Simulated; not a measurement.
Related calculations, starting from Rb2CdSe2O6 (R-3m).

```yaml
crystal:
  lattice:
    - [2.87515, 1.65997, 6.55617]
    - [-2.87515, 1.65997, 6.55617]
    - [0.00000, -3.31994, 6.55617]
  atoms:
    - { symbol: Rb, position: [0.80227, 0.80227, 0.80227] }
    - { symbol: Rb, position: [0.19773, 0.19773, 0.19773] }
    - { symbol: Cd, position: [0.00000, 0.00000, 0.00000] }
    - { symbol: Se, position: [0.62585, 0.62585, 0.62585] }
    - { symbol: Se, position: [0.37415, 0.37415, 0.37415] }
    - { symbol: O, position: [0.74481, 0.27652, 0.74481] }
    - { symbol: O, position: [0.74481, 0.74481, 0.27652] }
    - { symbol: O, position: [0.27652, 0.74481, 0.74481] }
    - { symbol: O, position: [0.25519, 0.72348, 0.25519] }
    - { symbol: O, position: [0.72348, 0.25519, 0.25519] }
    - { symbol: O, position: [0.25519, 0.25519, 0.72348] }
```

Geometry: measured cell, ions relaxed with PBE. The runs that relaxed it are not among those shown.

Gaps on one mesh (4×4×4 mesh, 783 empty bands, screening to 150 eV, PAW set soft_1 files) as the start is changed. Program: an electronic-structure code.

```tsv
run	U (eV)	start gap (eV)	G0W0 gap (eV)
PBE	0	3.882	5.801
PBE+U(Cd-d,3)	3	3.904	5.834
PBE+U(Cd-d,5)	5	3.913	5.853
```

Q: Fit the last column against U by a straight line and predict the withheld run, PBE+U(Cd-d,2) (U = 2). How good is the prediction?

Least squares: the means are x = 2.667 and y = 5.829 eV; Σ(x − x̄)(y − ȳ) = 0.133 and Σ(x − x̄)² = 12.67, so the slope is 0.0105.

G0W0: 5.801 +0.01050 x eV, with an r.m.s. residual of 0.001 eV. It predicts 5.822 eV; the run gave 5.823 eV, a miss of +0.001 eV, 2 % of the range of the series. The prediction is good.

The slopes are 0.006 (start) and 0.010 (G0W0) eV per unit.

Limits: not at the basis limit; d shell near the gap, gap tends to lie low; no spin-orbit coupling.

Wall times in the study that this comes from, which may hold more runs than are used here (G0W0, Rb2CdSe2O6, 11 atoms, k-mesh 4×4×4, cutoff 420 eV, 783 empty bands, screening cutoff 150 eV, contour deformation), all on 1 × NVIDIA H100 80GB HBM3 (shared by up to 3 runs) with 4 threads of AMD EPYC 7R13 (Zen 3), shared host:

| level | runs | wall time |
| --- | --- | --- |
| PBE | 1 | 1.8 min |
| PBE+U | 3 | 1.9 to 2.6 min each |

[Paths, hosts, dates, memory and timing lines, banners, echoed tables and standing remarks are left out of the program output.]

[Logs are printed without paths, hosts, clocks, repeated set-up lines and the standing remarks that a program may print on its own settings, such as how far it seeks lower states.]

[Runs of the session that timed out or met a known fault of the program may be left out.]

[Cells called generated may have been cut or substituted from an entry of the Crystallography Open Database or the Materials Project.]

[Hosts, paths, dates, database ids (printed as entryN), source tags and the programs' standing remarks are cut or masked in the printed files.]
